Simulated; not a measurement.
# Charge state 0 of N_O in SiO2 (P3_121), part 2 of 2

How does the lattice of SiO2 (P3_121) respond to N_O at charge 0, and which states lie at the filling edge? The model is a cell of 72 host atoms with 1 O taken out and 1 N put in.

Plane-wave PAW DFT, r2SCAN; relaxation and single points of a defect supercell.

So far: The structure; Geometry, r2SCAN.

## Step 3: Single point

Level of this step: plane-wave PAW DFT, r2SCAN; single point of a neutral defect supercell on the structure relaxed with r2SCAN; PAW set soft_1.

The relaxed structure is kept and the sampling changed to a 2×2×2 shifted mesh. This run also reports how far each state near the gap is spread, and the spin density at the nuclei.

The sampling is now a 2×2×2 shifted mesh.

Contents of q0_M1.point/input.yaml:

```yaml
crystal:
  checkpoint: "../q0_M1.relax.run"
  host: checkpoint
basis:
  ecutwfc: 500
  xc_grid: 2
hamiltonian:
  xc: r2scan
  pseudopotentials: { kind: paw, paw: { folder: soft_1 } }
kpoints:
  mp_grid: { grid: [2, 2, 2], shift: [0.5, 0.5, 0.5] }
magnetization:
  spin_polarized: true
  initial_magnetization: 1
  spin_locking: { lock_magnetization: hard }
scf:
  occupations: { method: fermi_dirac, width: 0.01 }
  max_iter: 60
output:
  forces: true
  eigenvalues: true
  charged_corrections:
    epsilon: [2.49, 2.49, 2.52]
    static_epsilon: [4.64, 4.64, 4.86]
    defect_position: [0.293394, 0.427913, 0.558959]
  eigenstates: { localisation: true }
  populations: true
  efg: {}
checkpoint:
  read: "../q0_M1.relax.run"
  write: "../q0_M1.point.run"
  compress: false
  write_wavefunctions: false
  write_every: 100000
```

On the command line:

```
dft run input.yaml --threads 8 --pin off --max-ram 22609MiB --backend cpu --events-out ev --progress --plain --runs-dir out
```

Numbers of over 12 decimals in the logs are rounded to 6 here.

The log of the run:

```text
[...]
crystal.checkpoint: the structure is that of <dir>, a `relax` run, at its step 6: its result, under r2scan at a charge of 0 e; 72 atoms read, 0 with a starting moment; crystal.structure_sha256 for this input is
[...]
Crystal: 72 atoms, lattice volume = 908.797 Å³
Basis set: ecut = 500 eV, 23025 PW (Γ), exchange–correlation on 144×144×160 points (8 copies of the dense FFT grid, shifted against one another)
Bands: 264, of which v1, the nominal top of the filled ones, is band 192 counted from 1 (191 counted from 0)
Symmetry: 1 space group operations
[...]
k-points: 4 of 8 (time reversal used)
[...]
Stability of the state it starts from, as read at its close in the collinear treatment: not read, because the mixer in use, unlike msr1, does not test its closes by its own steps (another_mixer); its run was given moments
Starting moments: Σ|m| = 1 μB on 72 of 72 sites; this step starts from the density that it was given
[...]
SCF iter   5: F=-42535.929505 eV  HF=-42535.929505 eV  |F-HF|=1.23e-9  |Δ(HF+E_count)|=   5.21e-8  Δρ=1.76e-6 (↑1.61e-6 ↓1.76e-6)  dr2=6.71e-8  dr2_τ=2.99e-10  dr2_m=5.53e-10  M=1.000 μB ∫|m|=1.109 μB  ethr=2.61e-11  ⟨swp⟩=8.5  Hψ=8726  notcnv=0
SCF 1 converged in 5 iterations: F = -42535.929505 eV  dr2 = 6.71e-8
[...]
this state was not tested for a lower state beside it, because the mixer in use, unlike msr1, does not test its closes by its own steps (another_mixer; see scf.mixing.algorithm and scf.lower_state_search)
SCF converged after 5 iterations
Magnetization: 1.0000 μB (192.0000 up, 191.0000 down)
Absolute magnetization: 1.1113 μB (∫|ρ↑−ρ↓|, with the PAW one-centre terms)
[...]
Per-site moments (μB) at R_I (Å): [(1.2182892211030433e-6, 0.665100), (-4.944510669418242e-5, 0.664836), (3.8037470674198673e-6, 0.665263), [... 69 left out ...]
Free energy (F): -42535.929505 eV
[...]
Internal energy: -42535.929505 eV  (E = F + TS)
E sigma→0 (E₀):  -42535.929505 eV
Fermi energy:    3.839588 (↑ 5.797999, ↓ 3.839588) eV
[...]
--- Forces (eV/Å), atoms counted from 1 ---
  atom   1  Si     0.00312028    -0.00275674    -0.00499744
  atom   2  Si     0.00743275    -0.00058832    -0.00763016
  [... 1 atom left out ...]
  atom   4  O      0.00346663    -0.00444846     0.00665663
  [... 4 atoms left out ...]
  atom   9  O      0.00056100    -0.00586870    -0.00964186
  atom  10  Si    -0.00443913    -0.01659644     0.01112842
  [... 3 atoms left out ...]
  atom  14  N     -0.00083679     0.00878864     0.01396882
  atom  15  O     -0.00115333     0.00806936    -0.00998192
  atom  16  O     -0.00746940    -0.00004995    -0.01471857
  [... 9 atoms left out ...]
  atom  26  O      0.01128585     0.00616788    -0.00265313
  [... 3 atoms left out ...]
  atom  30  Si    -0.01850167     0.00250352     0.02092054
  [... 3 atoms left out ...]
  atom  34  O      0.00079631     0.00447222    -0.00565812
  atom  35  O      0.00972009    -0.00747744    -0.01037238
  [... 37 atoms left out ...]
  max |Σ_I F_I| component: 2.52e-3 eV/Å
--- PAW observables at the nuclei: V_zz in 10²¹ V/m², potentials from the cell's mean, atoms counted from 1 ---
  [... 6 lines on atoms farther from the defect left out ...]
  atom   4  O  V_zz =    +8.866767   η = 0.3436   by run symmetry: allowed
            electrostatic potential = -619.154643 V   contact ρ = 2152.400243 e/Å³   contact ρ_s (e/Å³): all electrons +0.038289, valence +0.109023
  [... 8 lines on atoms farther from the defect left out ...]
  atom   9  O  V_zz =    +8.969043   η = 0.2702   by run symmetry: allowed
[...]
atom  10  Si V_zz =    -1.827028   η = 0.2827   by run symmetry: allowed
[...]
atom  14  N  V_zz =   +10.960549   η = 0.6286   by run symmetry: allowed
[...]
atom  15  O  V_zz =    +8.994023   η = 0.2244   by run symmetry: allowed
[...]
atom  16  O  V_zz =    +8.814801   η = 0.1205   by run symmetry: allowed
[...]
atom  26  O  V_zz =    +9.170593   η = 0.1888   by run symmetry: allowed
[...]
atom  30  Si V_zz =    -1.339088   η = 0.8679   by run symmetry: allowed
[...]
atom  34  O  V_zz =    +8.633541   η = 0.1669   by run symmetry: allowed
[...]
atom  35  O  V_zz =    +8.748993   η = 0.1741   by run symmetry: allowed
[...]
--- Band table (eV; the first three rows and the last of 8) ---
[...]
[... further k-points left out ...]
--- Löwdin populations: 72 sites ---
  site symbol       q [e]    m [muB]
     0     Si      2.1987    -0.0000
     1     Si      2.1997    -0.0018
  [... 1 atom left out ...]
     3      O      6.7814     0.0365
  [... 4 atoms left out ...]
     8      O      6.7907     0.0057
     9     Si      2.2836    -0.0111
  [... 3 atoms left out ...]
    13      N      5.6654     0.9085
    14      O      6.7892     0.0026
    15      O      6.7874     0.0114
  [... 9 atoms left out ...]
    25      O      6.7900     0.0024
  [... 3 atoms left out ...]
    29     Si      2.2874    -0.0125
  [... 3 atoms left out ...]
    33      O      6.7828     0.0230
    34      O      6.7825     0.0299
  [... 37 atoms left out ...]
  spilling = 0.013633 (of n_electrons = 383.000000)
```

Elapsed: 2.2 min, on 8 threads of Arm Neoverse V2, shared host; peak memory 10 GiB.

Under r2SCAN at a 2×2×2 shifted mesh the largest force component on this structure is 0.02 eV/Å.

From eigenstates.tsv, first k-point; energies on the run's zero. The participation number counts the atoms that a state is spread over, of 72; bands count from 0.

| spin | band | energy (eV) | occupation | participation | largest share on | share |
| --- | --- | --- | --- | --- | --- | --- |
| down | 185 | 1.866 | 1.00 | 34.8 | O61 | 0.07 |
| down | 186 | 1.899 | 1.00 | 31.6 | O5 | 0.07 |
| down | 187 | 1.923 | 1.00 | 31.2 | O68 | 0.07 |
| down | 188 | 1.940 | 1.00 | 41.2 | O62 | 0.05 |
| down | 189 | 1.963 | 1.00 | 42.5 | O58 | 0.04 |
| down | 190 | 2.915 | 1.00 | 2.1 | N14 | 0.68 |
| down | 191 | 4.764 | 0.00 | 1.8 | N14 | 0.73 |
| down | 192 | 9.495 | 0.00 | 66.9 | O59 | 0.02 |
| down | 193 | 10.194 | 0.00 | 51.4 | O41 | 0.03 |
| down | 194 | 10.245 | 0.00 | 50.5 | O5 | 0.04 |
| down | 195 | 10.412 | 0.00 | 65.0 | O59 | 0.02 |
| up | 186 | 1.884 | 1.00 | 38.6 | O5 | 0.05 |
| up | 187 | 1.908 | 1.00 | 37.2 | O68 | 0.06 |
| up | 188 | 1.925 | 1.00 | 33.3 | O41 | 0.07 |
| up | 189 | 1.956 | 1.00 | 38.5 | O58 | 0.05 |
| up | 190 | 2.001 | 1.00 | 15.9 | N14 | 0.19 |
| up | 191 | 2.538 | 1.00 | 2.5 | N14 | 0.62 |
| up | 192 | 9.481 | 0.00 | 67.1 | O72 | 0.02 |
| up | 193 | 10.187 | 0.00 | 51.6 | O41 | 0.03 |
| up | 194 | 10.229 | 0.00 | 51.2 | O5 | 0.04 |
| up | 195 | 10.399 | 0.00 | 66.3 | O59 | 0.02 |
| up | 196 | 10.921 | 0.00 | 59.6 | O32 | 0.03 |

Under r2SCAN at the first k-point of a 2×2×2 shifted mesh, the highest filled state is spin down, spread over 2 of 72 atoms, and the lowest empty one, 1.85 eV above it, is spin down, spread over 2 of 72 atoms.

Valence electrons by atom (Löwdin), nearest atoms first, with the excess over far atoms of the same element, which can also hold differences between inequivalent host sites (the log counts sites from 0):

| atom | distance from the centre (Å) | electrons | excess |
| --- | --- | --- | --- |
| N14 | 0.15 | 5.665 | - |
| Si10 | 1.64 | 2.284 | 0.085 |
| Si30 | 1.67 | 2.287 | 0.089 |
| O16 | 2.62 | 6.787 | -0.004 |
| O4 | 2.64 | 6.781 | -0.010 |
| O35 | 2.66 | 6.782 | -0.009 |
| O34 | 2.69 | 6.783 | -0.009 |
| O15 | 2.69 | 6.789 | -0.002 |

The largest moments in the atoms' spheres: N14 0.54, O4 0.03, O35 0.03, O34 0.02, O16 0.01, O9 0.00 μB.

Contact couplings A = (2/3) μ0 ge μB gN μN ρs / (2S h), for each element's most abundant magnetic isotope:

| atom | isotope | distance from the centre (Å) | contact spin density (e/Å³) | A (MHz) |
| --- | --- | --- | --- | --- |
| Si10 | 29Si | 1.64 | -0.336 | 44.2 |
| Si30 | 29Si | 1.67 | -0.324 | 42.6 |
| N14 | 14N | 0.15 | 0.745 | 35.7 |
| O35 | 17O | 2.66 | 0.141 | -12.7 |
| O4 | 17O | 2.64 | 0.0383 | -3.4 |
| O9 | 17O | 2.71 | 0.0276 | -2.5 |
| O34 | 17O | 2.69 | 0.0245 | -2.2 |
| Si2 | 29Si | 3.52 | -0.0116 | 1.5 |
| O15 | 17O | 2.69 | -0.0149 | 1.3 |
| Si38 | 29Si | 4.25 | 0.00940 | -1.2 |

From the caveats of place-levels on the r2SCAN run of this state at a 2×2×2 shifted mesh, each cut to its opening words:

- charge 0 (1 μB): its displacements don't fall off away from the defect: farther atoms stand 0.014 Å off the host's places
- charge 0 (1 μB): flagged: stability check not made

## Step 4: Outcome

- charge: 0
- total moment: 1.00 μB, locked in the input
- energy gained in the first finished relaxation of this state as set up: 3.95 eV, from the randomly displaced start
- largest displacement from the ideal sites: 0.15 Å
- neighbours of N14: Si 1.70, Si 1.71, O 2.67, O 2.67, O 2.69, O 2.70, O 2.74 Å
- move of N14 off its site: 0.15 Å
- highest filled state at the first k-point: spin down, spread over 2 of 72 atoms
- lowest empty state at the first k-point: 1.85 eV above it, spin down, spread over 2 of 72 atoms
- largest moment in an atom's sphere: 0.54 μB on N14
- largest contact hyperfine coupling: 44 MHz (29Si, Si10)

At charge 0 the cell relaxes by 3.95 eV from its start (a figure that depends in part on that start) in its first finished relaxation; after the last one (r2SCAN) atoms stand up to 0.15 Å from the ideal sites; at the first k-point the highest filled state is spread over 2 of 72 atoms and the lowest empty one lies 1.85 eV above it. place-levels (r2SCAN) holds charge 0 at 1 μB, and puts (+1/0) at 0.55 eV and (0/−1) at 2.88 eV above the valence top, with a gap of 6.60 eV. The energy fell by 3.950 eV from the randomly displaced start; against the sites as typed, N14 ends farthest off, by 0.15 Å, once the mean shift is taken out. Limits: r2SCAN makes the gap too small and tends to spread out bound carriers.

[Logs are printed without paths, hosts, clocks, repeated set-up lines and the standing remarks that a program may print on its own settings, such as how far it seeks lower states.]

[Hosts, paths, dates, database ids (printed as entryN), source tags and the programs' standing remarks are cut or masked in the printed files.]

[A defect's name tells the site on which it was built; relaxed atoms can leave that site.]

[For some hosts the program warned that the k-mesh of the response run may be too coarse for force constants and the static dielectric constant; such warnings are not shown here.]
